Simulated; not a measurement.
# Cost against accuracy in the optics of Mo

How far do the settings move the optical read-outs of Mo?

Program: an electronic-structure code. Level of theory: DFT, PBE, plane-wave PAW, default files, scalar-relativistic, independent-particle optical response without local fields. Results are calculated unless marked as measured.

Most raw output is cut from this account.

**1. The structure**

The structure is cubic, space group Im-3m (No. 229). The conventional cell has a = 3.147 Å, b = 3.147 Å, c = 3.147 Å, α = 90.00°, β = 90.00°, γ = 90.00°. Nearest to Mo lie 8 Mo at 2.73 Å.

**2. Spectrum**

With the density converged, the vertical transitions are summed over the zone.

input.yaml reads:

```yaml
crystal:
  lattice:
    - [-1.573415, 1.573415, 1.573415]
    - [1.573415, -1.573415, 1.573415]
    - [1.573415, 1.573415, -1.573415]
  atoms:
    - { symbol: Mo, position: [0.0, 0.0, 0.0] }
kpoints:
  mp_grid: { grid: [13, 13, 13] }
scf:
  occupations: { method: fermi_dirac, width: 0.05 }
hamiltonian:
  xc: pbe
  pseudopotentials: { kind: paw }
output:
  optics:
    e_range: [0, 20]
    de: 0.05
    sigma: 0.1
    drude_damping: 0.05
    nscf_kmesh: { grid: [16, 16, 16] }
    bands: { spectra_wanted_up_to: 20 }
```

Run with:

```console
> dft run input.yaml --threads 4 --pin off --max-ram 8192MiB --backend cpu --events-out ev --progress --plain --runs-dir out
```

Run time: 6.9 s. Hardware: 4 threads of Arm Neoverse V1, shared host; peak memory 0.92 GiB.

This step gave:

* main peak of the optical conductivity above 1 eV, first axis: 4.205 eV
* centre of weight of the strongest loss peak in the window: 10.62 eV
* Drude plasma energy, first axis: 8.681 eV
* bands summed: 20
* spectra valid up to: 32.93 eV
* program's estimate of the k-sum error in Im epsilon: 0.17 %
* electrons in the f-sum: 11.45

The Im ε, any direction has structure finer than the step of the table below, so its rows give means over 0.5 eV, whole bins alone (the curve runs from 0.3 to 20 eV). Peaks (eV: height): 2.30: 40.3, 4.20: 33.9.

Im ε, any direction against photon energy; means over each step:

photon energy (eV), Im ε, any direction and a bar:
```
      1.0         25 #####################
      1.5         27 #######################
      2.0         36 ##############################
      2.5         33 ############################
      3.0         25 #####################
      3.5         25 #####################
      4.0         29 ########################
      4.5         25 #####################
      5.0         15 ############
      5.5         10 ########
      6.0          6 #####
      6.5          4 ###
      7.0          3 ##
      7.5          4 ###
      8.0          2 #
      8.5          1 #
      9.0          1 
      9.5          1 
     10.0          1 
     10.5          1 
     11.0          1 
     11.5          3 ##
     12.0          3 ##
     12.5          3 ##
     13.0          3 ##
     13.5          2 ##
     14.0          2 #
     14.5          2 #
     15.0          2 #
     15.5          2 #
     16.0          3 ##
     16.5          4 ###
     17.0          3 ##
     17.5          3 ##
     18.0          3 ##
     18.5          2 #
     19.0          1 
     19.5          1
```

**3. Functional LDA**

Another local or semilocal functional on the same cell shows how much of the result is the choice of functional.

This step: DFT, LDA, plane-wave PAW, default files, scalar-relativistic, independent-particle optical response without local fields.

input.yaml, as its differences from that of step 2:

```diff
@@ -12,3 +12,3 @@
 hamiltonian:
-  xc: pbe
+  xc: lda
   pseudopotentials: { kind: paw }
```

Run time: 7 s. Hardware: 4 threads; peak memory 0.93 GiB.

Numbers from this step:

| Property | Result |
| --- | --- |
| main peak of the optical conductivity above 1 eV, first axis | 4.176 eV |
| centre of weight of the strongest loss peak in the window | 10.56 eV |
| Drude plasma energy, first axis | 8.730 eV |
| spectra valid up to | 32.90 eV |
| electrons in the f-sum | 11.46 |

The Im ε has structure finer than the step of the table below, so its rows give means over 0.5 eV, whole bins alone (the curve runs from 0.3 to 20 eV). Peaks (eV: height): base run 2.30: 40.3, 4.20: 33.9; functional LDA 2.25: 41.6, 4.15: 33.8.

The runs together. Im ε against photon energy; means over each step:

| photon energy (eV) | base run | functional LDA |
| --- | --- | --- |
| 1.0 | 25.0 | 25.3 |
| 1.5 | 27.5 | 27.6 |
| 2.0 | 35.7 | 36.4 |
| 2.5 | 33.3 | 33.9 |
| 3.0 | 25.0 | 25.0 |
| 3.5 | 25.0 | 25.2 |
| 4.0 | 29.3 | 29.8 |
| 4.5 | 25.3 | 24.5 |
| 5.0 | 14.9 | 14.8 |
| 5.5 | 10.2 | 10.1 |
| 6.0 | 6.44 | 6.27 |
| 6.5 | 4.05 | 4.05 |
| 7.0 | 3.29 | 3.51 |
| 7.5 | 4.19 | 4.04 |
| 8.0 | 2.03 | 2.00 |
| 8.5 | 1.35 | 1.34 |
| 9.0 | 1.00 | 0.999 |
| 9.5 | 0.824 | 0.820 |
| 10.0 | 0.727 | 0.725 |
| 10.5 | 0.669 | 0.679 |
| 11.0 | 1.04 | 1.31 |
| 11.5 | 2.58 | 2.94 |
| 12.0 | 3.22 | 3.11 |
| 12.5 | 2.88 | 2.78 |
| 13.0 | 2.70 | 2.64 |
| 13.5 | 2.45 | 2.37 |
| 14.0 | 2.16 | 2.09 |
| 14.5 | 2.00 | 1.94 |
| 15.0 | 1.95 | 1.88 |
| 15.5 | 2.33 | 2.22 |
| 16.0 | 3.14 | 3.00 |
| 16.5 | 3.89 | 3.84 |
| 17.0 | 3.21 | 3.20 |
| 17.5 | 2.97 | 2.96 |
| 18.0 | 2.63 | 2.58 |
| 18.5 | 1.59 | 1.74 |
| 19.0 | 0.845 | 0.865 |
| 19.5 | 0.808 | 0.809 |

The conductivity's main peak above 1 eV goes from 4.20 to 4.18 eV, the Drude plasma energy along the first axis goes from 8.68 to 8.73 eV and the centre of weight of the strongest loss peak stays at 10.6 eV, at about the same cost.

**4. Functional r2SCAN**

r2SCAN is a meta-GGA; through the kinetic-energy density it tends to open gaps somewhat over a GGA.

This step: DFT, r2SCAN, plane-wave PAW, default files, scalar-relativistic, independent-particle optical response without local fields.

input.yaml, as its differences from that of step 3:

```diff
@@ -12,3 +12,3 @@
 hamiltonian:
-  xc: lda
+  xc: r2scan
   pseudopotentials: { kind: paw }
```

Run time: 9.3 s. Hardware: 4 threads; peak memory 0.96 GiB; 34 s of CPU time.

This step gave:

- main peak of the optical conductivity above 1 eV, first axis: 4.544 eV
- centre of weight of the strongest loss peak in the window: 11.19 eV
- Drude plasma energy, first axis: 8.728 eV
- spectra valid up to: 34.43 eV
- electrons in the f-sum: 11.96

The Im ε has structure finer than the step of the table below, so its rows give means over 0.5 eV, whole bins alone (the curve runs from 0.3 to 20 eV). Peaks (eV: height): base run 2.30: 40.3, 4.20: 33.9; functional r2SCAN 2.45: 34.4, 4.55: 32.3.

The runs together. Table of Im ε by photon energy; means over each step:

| photon energy (eV) | base run | functional r2SCAN |
| --- | --- | --- |
| 1.0 | 25.0 | 23.4 |
| 1.5 | 27.5 | 23.6 |
| 2.0 | 35.7 | 31.5 |
| 2.5 | 33.3 | 31.2 |
| 3.0 | 25.0 | 24.8 |
| 3.5 | 25.0 | 22.7 |
| 4.0 | 29.3 | 24.0 |
| 4.5 | 25.3 | 29.1 |
| 5.0 | 14.9 | 20.1 |
| 5.5 | 10.2 | 11.7 |
| 6.0 | 6.44 | 8.84 |
| 6.5 | 4.05 | 5.55 |
| 7.0 | 3.29 | 3.41 |
| 7.5 | 4.19 | 2.84 |
| 8.0 | 2.03 | 4.09 |
| 8.5 | 1.35 | 1.98 |
| 9.0 | 1.00 | 1.31 |
| 9.5 | 0.824 | 0.982 |
| 10.0 | 0.727 | 0.815 |
| 10.5 | 0.669 | 0.720 |
| 11.0 | 1.04 | 0.654 |
| 11.5 | 2.58 | 0.720 |
| 12.0 | 3.22 | 1.84 |
| 12.5 | 2.88 | 3.04 |
| 13.0 | 2.70 | 3.08 |
| 13.5 | 2.45 | 2.74 |
| 14.0 | 2.16 | 2.58 |
| 14.5 | 2.00 | 2.27 |
| 15.0 | 1.95 | 2.07 |
| 15.5 | 2.33 | 1.99 |
| 16.0 | 3.14 | 2.08 |
| 16.5 | 3.89 | 2.70 |
| 17.0 | 3.21 | 3.85 |
| 17.5 | 2.97 | 3.49 |
| 18.0 | 2.63 | 3.06 |
| 18.5 | 1.59 | 2.71 |
| 19.0 | 0.845 | 2.39 |
| 19.5 | 0.808 | 1.05 |

The conductivity's main peak above 1 eV goes from 4.20 to 4.54 eV, the Drude plasma energy along the first axis goes from 8.68 to 8.73 eV and the centre of weight of the strongest loss peak goes from 10.6 to 11.2 eV, at 1.3 times the base run's time.

**5. Spin-orbit coupling**

Spin-orbit coupling splits p, d and f bands, most on heavy atoms, and doubles the states to solve for.

This step: DFT, PBE, plane-wave PAW, default files, with spin-orbit coupling, independent-particle optical response without local fields.

input.yaml, as its differences from that of step 4:

```diff
@@ -12,4 +12,7 @@
 hamiltonian:
-  xc: r2scan
-  pseudopotentials: { kind: paw }
+  xc: pbe
+  pseudopotentials: { kind: paw_fr }
+magnetization:
+  noncollinear: true
+  spin_orbit: true
 output:
```

Elapsed: 42 s, on 4 threads; peak memory 1.4 GiB; 2.7 min of CPU time.

This step gave:

- main peak of the optical conductivity above 1 eV, first axis: 4.216 eV
- centre of weight of the strongest loss peak in the window: 10.63 eV
- Drude plasma energy, first axis: 8.581 eV
- bands summed: 40
- spectra valid up to: 32.95 eV
- program's estimate of the k-sum error in Im epsilon: 0.16 %
- electrons in the f-sum: 11.45

The Im ε has structure finer than the step of the table below, so its rows give means over 0.5 eV, whole bins alone (the curve runs from 0.3 to 20 eV). Peaks (eV: height): base run 2.30: 40.3, 4.20: 33.9; spin-orbit coupling 2.30: 40.2, 4.20: 33.7.

The runs together. The Im ε by photon energy; means over each step:

| photon energy (eV) | base run | spin-orbit coupling |
| --- | --- | --- |
| 1.0 | 25.0 | 25.3 |
| 1.5 | 27.5 | 27.4 |
| 2.0 | 35.7 | 35.7 |
| 2.5 | 33.3 | 33.4 |
| 3.0 | 25.0 | 25.0 |
| 3.5 | 25.0 | 24.9 |
| 4.0 | 29.3 | 29.1 |
| 4.5 | 25.3 | 25.5 |
| 5.0 | 14.9 | 14.9 |
| 5.5 | 10.2 | 10.3 |
| 6.0 | 6.44 | 6.49 |
| 6.5 | 4.05 | 4.09 |
| 7.0 | 3.29 | 3.22 |
| 7.5 | 4.19 | 4.25 |
| 8.0 | 2.03 | 2.05 |
| 8.5 | 1.35 | 1.36 |
| 9.0 | 1.00 | 1.01 |
| 9.5 | 0.824 | 0.827 |
| 10.0 | 0.727 | 0.728 |
| 10.5 | 0.669 | 0.670 |
| 11.0 | 1.04 | 1.02 |
| 11.5 | 2.58 | 2.57 |
| 12.0 | 3.22 | 3.23 |
| 12.5 | 2.88 | 2.89 |
| 13.0 | 2.70 | 2.71 |
| 13.5 | 2.45 | 2.45 |
| 14.0 | 2.16 | 2.17 |
| 14.5 | 2.00 | 1.98 |
| 15.0 | 1.95 | 1.96 |
| 15.5 | 2.33 | 2.33 |
| 16.0 | 3.14 | 3.16 |
| 16.5 | 3.89 | 3.87 |
| 17.0 | 3.21 | 3.20 |
| 17.5 | 2.97 | 2.96 |
| 18.0 | 2.63 | 2.62 |
| 18.5 | 1.59 | 1.60 |
| 19.0 | 0.845 | 0.850 |
| 19.5 | 0.808 | 0.813 |

The conductivity's main peak above 1 eV goes from 4.20 to 4.22 eV, the Drude plasma energy along the first axis goes from 8.68 to 8.58 eV and the centre of weight of the strongest loss peak stays at 10.6 eV, at 6.0 times the base run's time.

**6. Cost and result**

Times are for 4 threads of Arm Neoverse V1, shared host. The runs compared:

| no. | run | main peak of the optical conductivity above 1 eV, first axis (eV) | centre of weight of the strongest loss peak in the window (eV) | Drude plasma energy, first axis (eV) | time | memory (GiB) |
| --- | --- | --- | --- | --- | --- | --- |
| 1 | spectrum | 4.205 | 10.62 | 8.681 | 6.9 s | 0.92 |
| 2 | functional LDA | 4.176 | 10.56 | 8.730 | 7 s | 0.93 |
| 3 | functional r2SCAN | 4.544 | 11.19 | 8.728 | 9.3 s | 0.96 |
| 4 | spin-orbit coupling | 4.216 | 10.63 | 8.581 | 42 s | 1.4 |

**7. Results**

```
main peak of the optical conductivity above 1 eV, first axis          : 4.20 eV
Drude plasma energy, first axis                                       : 8.68 eV
centre of weight of the strongest loss peak in the window, first axis : 10.6 eV
```

In words: The Drude plasma energy along the first axis moves most in “spin-orbit coupling” (-1 %). It changes by under 1 % in “functional LDA” and “functional r2SCAN”. Along x the bare Drude plasma energy is 8.7 eV; Re ε first rises through zero at 1.45 eV, far lower, because interband transitions screen the carriers. Im ε is 25 there, so the loss peak at that energy is weak. In the base run ε includes the program's bounded estimate of what the bands above those summed add. The carriers' damping of 0.05 eV is typed, not computed; at 0.8 eV the carriers give 26 % of Im ε along the first axis; the rest comes from the sum over bands, which at low energy also holds close bands and the noise of the mesh. The Fermi-Dirac width of 0.05 eV acts as an electron temperature of 580 K in the carriers' term.

[Logs are printed without paths, hosts, clocks, repeated set-up lines and the standing remarks that a program may print on its own settings, such as how far it seeks lower states.]

[Hosts, paths, dates, database ids (printed as entryN), source tags and the programs' standing remarks are cut or masked in the printed files.]
